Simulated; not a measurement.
# The substitutional impurity Rb_Zn in ZnO (P6_3mc) at charge −1

How does the lattice of ZnO (P6_3mc) respond to Rb_Zn at charge −1, and which states lie at the filling edge? The model is a cell of 72 host atoms with 1 Zn taken out and 1 Rb put in.

Method: plane-wave PAW DFT, r2SCAN; relaxation and single points of a defect supercell at fixed charge in a uniform background.

## (1) Starting point

The cell holds 72 atoms: 35 Zn, 36 O and 1 Rb. Cell: a = 9.705 Å, b = 9.705 Å, c = 10.424 Å, α = 90.0°, β = 90.0°, γ = 120.0°. It derives from ZnO (space group P6_3mc). Nearest the centre at fractional (0.444, 0.556, 0.500): Rb38 at 0.00 Å, O11 at 1.97 Å, O43 at 1.97 Å, O35 at 1.97 Å, O40 at 1.98 Å, Zn41 at 3.21 Å, Zn9 at 3.21 Å, Zn13 at 3.21 Å. The cell carries charge −1.

The host's dielectric constants go in as inputs: (5.30, 5.30, 5.34) for the electrons alone, (10.07, 10.07, 10.93) with the ions, from a response run on this crystal (DFPT, PBEsol) at that run's own cell.

The cell's shortest repeat is 9.7 Å.

## (2) Relaxing the atoms, r2SCAN

Random displacements of about 0.05 Å break the site symmetry at the start, so that the relaxation can reach a distorted minimum if there is one. Forces are taken at one point at (¼, ¼, ¼). The cell holds 1 electron more than the neutral one, with a uniform background that keeps it neutral on the whole.

Contents of qm1.relax/input.yaml:

```yaml
crystal:
  lattice:
    - [9.70468648, 0.0, 0.0]
    - [-4.85234324, 8.40450503, 0.0]
    - [0.0, 0.0, 10.424417]
  atoms:
    - { symbol: Zn, position: [0.22222222, 0.11111111, 0.25020876] }
    - { symbol: Zn, position: [0.11111111, 0.22222222, 0.00020876] }
    - { symbol: O, position: [0.22222222, 0.11111111, 0.43994624] }
    - { symbol: O, position: [0.11111111, 0.22222222, 0.18994624] }
    - { symbol: Zn, position: [0.22222222, 0.11111111, 0.75020876] }
    - { symbol: Zn, position: [0.11111111, 0.22222222, 0.50020876] }
    - { symbol: O, position: [0.22222222, 0.11111111, 0.93994624] }
    - { symbol: O, position: [0.11111111, 0.22222222, 0.68994624] }
    - { symbol: Zn, position: [0.22222222, 0.44444444, 0.25020876] }
    - { symbol: Zn, position: [0.11111111, 0.55555556, 0.00020876] }
    - { symbol: O, position: [0.22222222, 0.44444444, 0.43994624] }
    - { symbol: O, position: [0.11111111, 0.55555556, 0.18994624] }
    - { symbol: Zn, position: [0.22222222, 0.44444444, 0.75020876] }
    - { symbol: Zn, position: [0.11111111, 0.55555556, 0.50020876] }
    - { symbol: O, position: [0.22222222, 0.44444444, 0.93994624] }
    - { symbol: O, position: [0.11111111, 0.55555556, 0.68994624] }
    - { symbol: Zn, position: [0.22222222, 0.77777778, 0.25020876] }
    - { symbol: Zn, position: [0.11111111, 0.88888889, 0.00020876] }
    - { symbol: O, position: [0.22222222, 0.77777778, 0.43994624] }
    - { symbol: O, position: [0.11111111, 0.88888889, 0.18994624] }
    - { symbol: Zn, position: [0.22222222, 0.77777778, 0.75020876] }
    - { symbol: Zn, position: [0.11111111, 0.88888889, 0.50020876] }
    - { symbol: O, position: [0.22222222, 0.77777778, 0.93994624] }
    - { symbol: O, position: [0.11111111, 0.88888889, 0.68994624] }
    - { symbol: Zn, position: [0.55555556, 0.11111111, 0.25020876] }
    - { symbol: Zn, position: [0.44444444, 0.22222222, 0.00020876] }
    - { symbol: O, position: [0.55555556, 0.11111111, 0.43994624] }
    - { symbol: O, position: [0.44444444, 0.22222222, 0.18994624] }
    - { symbol: Zn, position: [0.55555556, 0.11111111, 0.75020876] }
    - { symbol: Zn, position: [0.44444444, 0.22222222, 0.50020876] }
    - { symbol: O, position: [0.55555556, 0.11111111, 0.93994624] }
    - { symbol: O, position: [0.44444444, 0.22222222, 0.68994624] }
    - { symbol: Zn, position: [0.55555556, 0.44444444, 0.25020876] }
    - { symbol: Zn, position: [0.44444444, 0.55555556, 0.00020876] }
    - { symbol: O, position: [0.55555556, 0.44444444, 0.43994624] }
    - { symbol: O, position: [0.44444444, 0.55555556, 0.18994624] }
    - { symbol: Zn, position: [0.55555556, 0.44444444, 0.75020876] }
    - { symbol: Rb, position: [0.44444444, 0.55555556, 0.50020876] }
    - { symbol: O, position: [0.55555556, 0.44444444, 0.93994624] }
    - { symbol: O, position: [0.44444444, 0.55555556, 0.68994624] }
    - { symbol: Zn, position: [0.55555556, 0.77777778, 0.25020876] }
    - { symbol: Zn, position: [0.44444444, 0.88888889, 0.00020876] }
    - { symbol: O, position: [0.55555556, 0.77777778, 0.43994624] }
    - { symbol: O, position: [0.44444444, 0.88888889, 0.18994624] }
    - { symbol: Zn, position: [0.55555556, 0.77777778, 0.75020876] }
    - { symbol: Zn, position: [0.44444444, 0.88888889, 0.50020876] }
    - { symbol: O, position: [0.55555556, 0.77777778, 0.93994624] }
    - { symbol: O, position: [0.44444444, 0.88888889, 0.68994624] }
    - { symbol: Zn, position: [0.88888889, 0.11111111, 0.25020876] }
    - { symbol: Zn, position: [0.77777778, 0.22222222, 0.00020876] }
    - { symbol: O, position: [0.88888889, 0.11111111, 0.43994624] }
    - { symbol: O, position: [0.77777778, 0.22222222, 0.18994624] }
    - { symbol: Zn, position: [0.88888889, 0.11111111, 0.75020876] }
    - { symbol: Zn, position: [0.77777778, 0.22222222, 0.50020876] }
    - { symbol: O, position: [0.88888889, 0.11111111, 0.93994624] }
    - { symbol: O, position: [0.77777778, 0.22222222, 0.68994624] }
    - { symbol: Zn, position: [0.88888889, 0.44444444, 0.25020876] }
    - { symbol: Zn, position: [0.77777778, 0.55555556, 0.00020876] }
    - { symbol: O, position: [0.88888889, 0.44444444, 0.43994624] }
    - { symbol: O, position: [0.77777778, 0.55555556, 0.18994624] }
    - { symbol: Zn, position: [0.88888889, 0.44444444, 0.75020876] }
    - { symbol: Zn, position: [0.77777778, 0.55555556, 0.50020876] }
    - { symbol: O, position: [0.88888889, 0.44444444, 0.93994624] }
    - { symbol: O, position: [0.77777778, 0.55555556, 0.68994624] }
    - { symbol: Zn, position: [0.88888889, 0.77777778, 0.25020876] }
    - { symbol: Zn, position: [0.77777778, 0.88888889, 0.00020876] }
    - { symbol: O, position: [0.88888889, 0.77777778, 0.43994624] }
    - { symbol: O, position: [0.77777778, 0.88888889, 0.18994624] }
    - { symbol: Zn, position: [0.88888889, 0.77777778, 0.75020876] }
    - { symbol: Zn, position: [0.77777778, 0.88888889, 0.50020876] }
    - { symbol: O, position: [0.88888889, 0.77777778, 0.93994624] }
    - { symbol: O, position: [0.77777778, 0.88888889, 0.68994624] }
  host:
    repeats: [3, 3, 2]
    atoms:
      - { symbol: Zn, position: [0.66666667, 0.33333333, 0.50041752] }
      - { symbol: Zn, position: [0.33333333, 0.66666667, 0.00041752] }
      - { symbol: O, position: [0.66666667, 0.33333333, 0.87989248] }
      - { symbol: O, position: [0.33333333, 0.66666667, 0.37989248] }
total_charge: -1
basis:
  ecutwfc: 500
  xc_grid: 2
hamiltonian:
  xc: r2scan
  pseudopotentials: { kind: paw, paw: { folder: soft_1 } }
kpoints:
  mp_grid: { grid: [1, 1, 1], shift: [0.25, 0.25, 0.25] }
scf:
  occupations: { method: fixed }
  max_iter: 100
output:
  forces: true
  charged_corrections:
    epsilon: [5.3, 5.3, 5.34]
    static_epsilon: [10.07, 10.07, 10.93]
    defect_position: [0.444444, 0.555556, 0.500209]
relax:
  f_tol: 0.02
  max_steps: 80
  random_displacement: { amplitude: 0.05, seed: 2765 }
checkpoint:
  write: "../qm1.relax.run"
  compress: false
  write_wavefunctions: true
  write_every: 100000
```

Command:

```
> dft run input.yaml --threads 4 --pin off --max-ram 15073MiB --backend cpu --events-out ev --progress --plain --runs-dir out
```

Numbers of over 12 decimals in the logs are rounded to 6 here.

The program printed:

```text
[... repeated set-up lines and file paths are left out, and long positions are rounded to six places ...]
Engine: dft, aarch64-unknown-linux-gnu
Pseudopotentials: kind: paw
Pseudopotential: Zn, paw, valence charge 12, recommended cutoff 500 eV (meta_gga), soft_1/Zn.paw
Pseudopotential: O, paw, valence charge 6, recommended cutoff 500 eV (meta_gga), soft_1/O.paw
Pseudopotential: Rb, paw, valence charge 9, recommended cutoff 500 eV (meta_gga), soft_1/Rb.paw
Functional definition: r2SCAN
  parameter k0 = 0.174
  parameter k1 = 0.065
  parameter a1 = 4.9479
  exchange = r2scan_x(k0 = k0, k1 = k1, a1 = a1)
  correlation = r2scan_c
Crystal: 72 atoms, lattice volume = 850.248 Å³
Basis set: ecut = 500 eV, 21561 PW (Γ), exchange–correlation on 144×144×160 points (8 copies of the dense FFT grid, shifted against one another)
Bands: 395, of which v1, the nominal top of the filled ones, is band 323 counted from 1 (322 counted from 0)
Symmetry: 1 space group operations
k-points: 1
Non-local potential: Zn, projectors of the file, l = 0: 2, l = 1: 2, l = 2: 3, l = 3: 1
Non-local potential: O, projectors of the file, l = 0: 2, l = 1: 2, l = 2: 1
Non-local potential: Rb, projectors of the file, l = 0: 3, l = 1: 2, l = 2: 2
PAW form: soft (Blöchl's): semilocal exchange-correlation on the pseudo side does not see the compensation charge
PAW frozen core: Zn, regenerated for the run's functional (the file was generated under x = pbe(κ = 0.804, μ = 0.219515), c = pbe(β = 0.066725))
PAW frozen core: O, regenerated for the run's functional (the file was generated under x = pbe(κ = 0.804, μ = 0.219515), c = pbe(β = 0.066725))
PAW frozen core: Rb, regenerated for the run's functional (the file was generated under x = pbe(κ = 0.804, μ = 0.219515), c = pbe(β = 0.066725))
PAW one-centre angular grid: Zn, 590 points (default); XC on 160 Gauss nodes
PAW one-centre angular grid: O, 302 points (default); XC on 160 Gauss nodes
PAW one-centre angular grid: Rb, 302 points (default); XC on 160 Gauss nodes
Initial density: superposition of atomic densities (chi_scale 0.1, normalization cell, long waves kept (reshape's long-wave potential 0.10 eV rms))
Initial wavefunctions: pseudopotential atomic-orbital guess
Functional: x = r2scan, c = r2scan; τ floored in thin density (d = 2e-4 eV/Å³)
SCF iter   1: F=—  HF=-140169.176129 eV  |F-HF|=—  |Δ(HF+E_count)|=         —  Δρ=1.17e-1  dr2=7.22e1  dr2_τ=2.13e0  ethr=3.10e-3  ⟨swp⟩=4.0  Hψ=1441  notcnv=0  defer=69
preconditioner: auto → Resta (q_TF=auto, 2.606 Å⁻¹)  ε∞=5.8  [insulator: Δε(μ)=3.088 eV  Ē_g=14.813 eV  n_scr=242 (ndim 8)  ℏωp=32.4 eV  f_vac=0.000  ε∞_Penn≈5.8]
SCF iter   2: F=—  HF=-140152.999493 eV  |F-HF|=—  |Δ(HF+E_count)|=    1.62e1  Δρ=3.10e-2  dr2=1.01e1  dr2_τ=3.87e-1  ethr=3.10e-3  ⟨swp⟩=3.0  Hψ=762  notcnv=0  defer=69
SCF iter   3: F=—  HF=-140151.726304 eV  |F-HF|=—  |Δ(HF+E_count)|=    1.27e0  Δρ=2.14e-2  dr2=4.10e0  dr2_τ=8.27e-2  ethr=1.56e-3  ⟨swp⟩=3.0  Hψ=760  notcnv=0  defer=69
SCF iter   4: F=—  HF=-140151.294629 eV  |F-HF|=—  |Δ(HF+E_count)|=   4.32e-1  Δρ=8.59e-3  dr2=4.12e-1  dr2_τ=1.38e-2  ethr=6.34e-4  ⟨swp⟩=2.0  Hψ=757  notcnv=0  defer=69
SCF iter   5: F=—  HF=-140151.443023 eV  |F-HF|=—  |Δ(HF+E_count)|=   1.48e-1  Δρ=5.18e-3  dr2=1.80e-1  dr2_τ=2.07e-2  ethr=6.38e-5  ⟨swp⟩=3.0  Hψ=656  notcnv=0  defer=70
SCF iter   6: F=—  HF=-140151.397643 eV  |F-HF|=—  |Δ(HF+E_count)|=   4.54e-2  Δρ=1.41e-3  dr2=1.39e-2  dr2_τ=3.33e-4  ethr=2.79e-5  ⟨swp⟩=2.0  Hψ=730  notcnv=0  defer=70
SCF iter   7: F=—  HF=-140151.402851 eV  |F-HF|=—  |Δ(HF+E_count)|=   5.21e-3  Δρ=9.43e-4  dr2=7.51e-3  dr2_τ=4.44e-4  ethr=2.15e-6  ⟨swp⟩=2.0  Hψ=654  notcnv=0  defer=70
SCF iter   8: F=—  HF=-140151.402102 eV  |F-HF|=—  |Δ(HF+E_count)|=   7.49e-4  Δρ=2.42e-4  dr2=4.47e-4  dr2_τ=3.39e-5  ethr=1.16e-6  ⟨swp⟩=2.0  Hψ=654  notcnv=0  defer=70
SCF iter   9: F=—  HF=-140151.402105 eV  |F-HF|=—  |Δ(HF+E_count)|=   2.94e-6  Δρ=1.05e-4  dr2=6.05e-5  dr2_τ=2.05e-6  ethr=6.91e-8  ⟨swp⟩=2.0  Hψ=652  notcnv=0  defer=70
SCF iter  10: F=—  HF=-140151.402118 eV  |F-HF|=—  |Δ(HF+E_count)|=   1.25e-5  Δρ=7.28e-5  dr2=2.43e-5  dr2_τ=7.55e-7  ethr=9.36e-9  ⟨swp⟩=2.0  Hψ=652  notcnv=0  defer=70
SCF iter  11: F=-140151.402105 eV  HF=-140151.402106 eV  |F-HF|=8.36e-7  |Δ(HF+E_count)|=   1.15e-5  Δρ=1.91e-5  dr2=2.32e-6  dr2_τ=9.27e-8  ethr=1.55e-9  ⟨swp⟩=4.0  Hψ=1317  notcnv=0
SCF 1 converged in 11 iterations: F = -140151.402105 eV  dr2 = 2.32e-6
  greatest PAW one-centre occupation: 0.987 electrons in one spin orbital (limit 2), on the Zn atom at site 57 (counted from 0), in its partial waves of l = 2
relax step   1: F+E_penalty+E_count = -140151.40210532 eV  Δ(F+E_penalty+E_count) = +0.000e0 eV  max|allowed force component| = 9.379e0 eV/Å  Δτ_max = 0.0000 Å  (11 SCF iters, dr2 threshold 1.00e-5 eV, accepted)
[... the SCF cycles and remarks between the steps are left out from here to the last step ...]
relax step   2: F+E_penalty+E_count = -140156.74977662 eV  Δ(F+E_penalty+E_count) = -5.348e0 eV  max|allowed force component| = 4.239e0 eV/Å  Δτ_max = 0.1949 Å  (6 SCF iters, dr2 threshold 1.00e-4 eV, accepted)
relax step   3: F+E_penalty+E_count = -140159.09903198 eV  Δ(F+E_penalty+E_count) = -2.349e0 eV  max|allowed force component| = 1.255e0 eV/Å  Δτ_max = 0.1949 Å  (7 SCF iters, dr2 threshold 1.00e-4 eV, accepted)
relax step   4: F+E_penalty+E_count = -140159.56818240 eV  Δ(F+E_penalty+E_count) = -4.692e-1 eV  max|allowed force component| = 2.660e-1 eV/Å  Δτ_max = 0.1549 Å  (7 SCF iters, dr2 threshold 1.00e-4 eV, accepted)
relax step   5: F+E_penalty+E_count = -140159.64091236 eV  Δ(F+E_penalty+E_count) = -7.273e-2 eV  max|allowed force component| = 5.280e-1 eV/Å  Δτ_max = 0.1541 Å  (8 SCF iters, dr2 threshold 4.42e-6 eV, accepted)
relax step   6: F+E_penalty+E_count = -140159.66950951 eV  Δ(F+E_penalty+E_count) = -2.860e-2 eV  max|allowed force component| = 1.490e-1 eV/Å  Δτ_max = 0.0722 Å  (7 SCF iters, dr2 threshold 1.74e-5 eV, accepted)
relax step   7: F+E_penalty+E_count = -140159.67384031 eV  Δ(F+E_penalty+E_count) = -4.331e-3 eV  max|allowed force component| = 1.683e-2 eV/Å  Δτ_max = 0.0183 Å  (6 SCF iters, dr2 threshold 1.77e-6 eV, accepted)
iter 1 solved again at ethr=1.76e-10 eV; its pass at ethr=3.10e-3 eV (dr2=1.13e-6 eV) is discarded
SCF iter   1: F=—  HF=-140159.673842 eV  |F-HF|=—  |Δ(HF+E_count)|=         —  Δρ=1.28e-5  dr2=1.13e-6  dr2_τ=5.37e-8  ethr=1.76e-10  ⟨swp⟩=1.0  Hψ=999  notcnv=0  defer=66
SCF iter   2: F=—  HF=-140159.673841 eV  |F-HF|=—  |Δ(HF+E_count)|=   3.32e-7  Δρ=5.09e-6  dr2=2.98e-7  dr2_τ=1.16e-8  ethr=1.76e-10  ⟨swp⟩=2.0  Hψ=620  notcnv=0  defer=66
SCF iter   3: F=—  HF=-140159.673841 eV  |F-HF|=—  |Δ(HF+E_count)|=   2.21e-8  Δρ=3.01e-6  dr2=1.59e-7  dr2_τ=2.34e-9  ethr=1.55e-11  ⟨swp⟩=4.0  Hψ=1145  notcnv=0
SCF iter   4: F=-140159.673841 eV  HF=-140159.673841 eV  |F-HF|=2.99e-8  |Δ(HF+E_count)|=   2.76e-9  Δρ=2.05e-6  dr2=4.39e-8  dr2_τ=2.44e-9  ethr=1.55e-11  ⟨swp⟩=4.0  Hψ=1331  notcnv=0
SCF 8 converged in 4 iterations: F = -140159.673841 eV  dr2 = 4.39e-8
relax step   8: F+E_penalty+E_count = -140159.67384120 eV  Δ(F+E_penalty+E_count) = -8.968e-7 eV  max|allowed force component| = 1.676e-2 eV/Å  Δτ_max = 0.0000 Å  (4 SCF iters, accepted)
NSCF: frozen V_eff on 1 k-points
the band table was solved once a step of the walk had ended and its energy, with any forces and stress, was formed, with the checks that follow a solve (1549 applications of the Hamiltonian). They found nothing against the state; [...]
iter 1 solved again at ethr=6.78e-12 eV; its pass at ethr=3.10e-3 eV (dr2=4.38e-8 eV) is discarded
SCF iter   1: F=—  HF=-140159.673841 eV  |F-HF|=—  |Δ(HF+E_count)|=         —  Δρ=2.05e-6  dr2=4.38e-8  dr2_τ=2.44e-9  ethr=6.78e-12  ⟨swp⟩=2.0  Hψ=1403  notcnv=0
SCF iter   2: F=-140159.673841 eV  HF=-140159.673841 eV  |F-HF|=4.48e-9  |Δ(HF+E_count)|=   6.17e-9  Δρ=7.77e-7  dr2=1.22e-8  dr2_τ=6.30e-10  ethr=6.78e-12  ⟨swp⟩=3.0  Hψ=1013  notcnv=0
SCF 9 converged in 2 iterations: F = -140159.673841 eV  dr2 = 1.22e-8
NSCF: frozen V_eff on 1 k-points
the band table was solved once a step of the walk had ended and its energy, with any forces and stress, was formed, with the checks that follow a solve (1129 applications of the Hamiltonian). They found nothing against the state; [...]
SCF converged after 2 iterations
Free energy (F): -140159.673841 eV
Harris-Foulkes:  -140159.673841 eV  (|F-HF|=4.48e-9)
Internal energy: -140159.673841 eV  (E = F + TS)
E sigma→0 (E₀):  -140159.673841 eV
Fermi energy:    7.122682 eV
--- Per-component energies (eV) ---
  E_band       = 878.932114
  E_kinetic    = 11411.920545
  E_local      = -79285.564219  (includes V_loc(G=0)·N_el)
  E_nonlocal   = 31179.266746
  E_hartree    = 29960.779143
  E_xc         = -5111.092715
  E_vxc        = -5601.804438  (∫ρ·V_xc dr)
  E_paw        = -75732.346784  (= ΣΔE_a)
  E_vpaw       = -17075.738504  (= ΣTr[D̂ρ^β])
  E_aug_tail   = 0.011674  (compensation charges beyond the density's cutoff)
  E_vtau       = 329.280784  (kinetic-family band-sum trace: ∫τ·v_τ [+ j·A + Jᵃ·Aᵃ] dr)
  E_ewald      = -52574.959832
  E_core_change = -7.688399  (= ΣΔE_core)
  E_smearing   = -0.000000  (= −TS)
  E_closure    = -0.000000  (closes the sum)
  E_deformation_potential = -14.420444  (in the stress; not in F)
  Σ components = -140159.673841   (vs F -140159.673841, Δ=0.00e0)
--- Forces (eV/Å), atoms counted from 1 ---
  atom   1  Zn    -0.00081132     0.00123557     0.01246032
  atom   2  Zn     0.00297207     0.00505792    -0.00536422
  [... 6 atoms left out ...]
  atom   9  Zn    -0.00387961    -0.00248165    -0.00272128
  [... 1 atom left out ...]
  atom  11  O      0.01128930     0.00604465     0.00032688
  [... 1 atom left out ...]
  atom  13  Zn     0.00720971     0.00610263    -0.00214746
  [... 19 atoms left out ...]
  atom  33  Zn     0.01404273    -0.00821538    -0.00264514
  [... 1 atom left out ...]
  atom  35  O     -0.01673464     0.00997330     0.00048643
  [... 2 atoms left out ...]
  atom  38  Rb    -0.00289912     0.00204581    -0.00164073
  [... 1 atom left out ...]
  atom  40  O      0.00186298    -0.00049332    -0.01122970
  atom  41  Zn    -0.00321856     0.00253964    -0.00245264
  [... 1 atom left out ...]
  atom  43  O      0.00262866    -0.01327884    -0.00072767
  [... 1 atom left out ...]
  atom  45  Zn    -0.00143121    -0.01285372     0.00290538
  [... 27 atoms left out ...]
  max |Σ_I F_I| component: 4.43e-3 eV/Å
--- Charged-cell corrections in eV (Makov–Payne, q = -1.000 e, ε = [10.070, 10.070, 10.930]) ---
  F (periodic)     = -140159.673841  (uncorrected; the corrections below are reported, never added to it)
  E_corr1          = +0.209311  (monopole, q²α_M/2ε̄L, of the cell on which ε is isotropic)
  F Makov-Payne    = -140159.464530  (F + E_corr1; no measured alignment; for a localised charge, not one spread in a band: unchecked)
  no potential alignment in this run, which stands beside a crystal: run the host's input off dft write-host-input, and read the two finished runs by dft place-levels (neither reads a slab, a wire or a sheet, whose cell leaves a vacuum)
--- Band table (eV) ---
  k-point 0: bands = ["-18.2307", "-12.0489", "-11.9377", "-11.8758", [... 387 left out ...] "17.7353", "17.8184", "17.8838", "18.0160"]
--- Relaxed structure (8 steps of the walk, 8 accepted, 0 SCFs on fresh bases) ---
  F+E_penalty+E_count = -140159.67384120 eV   max|allowed force component| = 1.676e-2 eV/Å
  atoms:
    - { symbol: Zn, position: [0.222451, 0.111025, 0.251361] }
    - { symbol: Zn, position: [0.106798, 0.215790, 0.000703] }
    [... 6 atoms left out ...]
    - { symbol: Zn, position: [0.221063, 0.443815, 0.238143] }
    [... 1 atom left out ...]
    - { symbol: O, position: [0.176813, 0.422168, 0.417947] }
    [... 1 atom left out ...]
    - { symbol: Zn, position: [0.213608, 0.440132, 0.764285] }
    [... 19 atoms left out ...]
    - { symbol: Zn, position: [0.556379, 0.443671, 0.238039] }
    [... 1 atom left out ...]
    - { symbol: O, position: [0.577689, 0.422264, 0.418183] }
    [... 2 atoms left out ...]
    - { symbol: Rb, position: [0.444319, 0.555623, 0.521504] }
    [... 1 atom left out ...]
    - { symbol: O, position: [0.444573, 0.555535, 0.765716] }
    - { symbol: Zn, position: [0.556359, 0.779060, 0.238180] }
    [... 1 atom left out ...]
    - { symbol: O, position: [0.577817, 0.823223, 0.418010] }
    [... 1 atom left out ...]
    - { symbol: Zn, position: [0.559969, 0.786495, 0.764210] }
    [... 27 atoms left out ...]
```

Wall time 4.9 min (4 threads of Arm Neoverse V1, shared host); peak memory 2.8 GiB; 19 min of CPU time.

Step by step:

| step | energy less that of the first step (eV) | largest force component (eV/Å) |
| --- | --- | --- |
| 1 | 0.0000 | 9.3787 |
| 2 | -5.3477 | 4.2389 |
| 3 | -7.6969 | 1.2549 |
| 4 | -8.1661 | 0.2660 |
| 5 | -8.2388 | 0.5280 |
| 6 | -8.2674 | 0.1490 |
| 7 | -8.2717 | 0.0168 |
| 8 | -8.2717 | 0.0168 |

The atoms that moved most (Å, from the sites as typed, ahead of the random displacement, the mean shift of all atoms taken out):

| atom | dx | dy | dz | length |
| --- | --- | --- | --- | --- |
| O40 | 0.003 | -0.001 | 0.796 | 0.796 |
| O11 | -0.331 | -0.189 | -0.224 | 0.442 |
| O43 | -0.003 | 0.381 | -0.223 | 0.441 |
| O35 | 0.324 | -0.188 | -0.221 | 0.435 |
| Rb38 | 0.000 | -0.001 | 0.228 | 0.228 |
| O15 | -0.092 | -0.048 | 0.140 | 0.174 |
| O47 | -0.005 | 0.103 | 0.140 | 0.174 |
| O39 | 0.086 | -0.049 | 0.139 | 0.171 |

The largest force component ends at 0.0168 eV/Å, within the tolerance of 0.02 eV/Å. The energy fell by 8.27 eV, counted from the randomly displaced start.

Neighbours of Rb38 at the end:

| atom | distance (Å) |
| --- | --- |
| O35 | 2.487 |
| O11 | 2.494 |
| O43 | 2.494 |
| O40 | 2.546 |
| Zn13 | 3.188 |
| Zn45 | 3.188 |
| Zn37 | 3.190 |
| Zn30 | 3.257 |
| Zn62 | 3.257 |
| Zn6 | 3.259 |
| Zn70 | 3.260 |
| Zn46 | 3.261 |
| Zn14 | 3.261 |

(Continued in part 2 of 2.)

[Logs are printed without paths, hosts, clocks, repeated set-up lines and the standing remarks that a program may print on its own settings, such as how far it seeks lower states.]

[Hosts, paths, dates, database ids (printed as entryN), source tags and the programs' standing remarks are cut or masked in the printed files.]

[A defect's name tells the site on which it was built; relaxed atoms can leave that site.]

[For some hosts the program warned that the k-mesh of the response run may be too coarse for force constants and the static dielectric constant; such warnings are not shown here.]
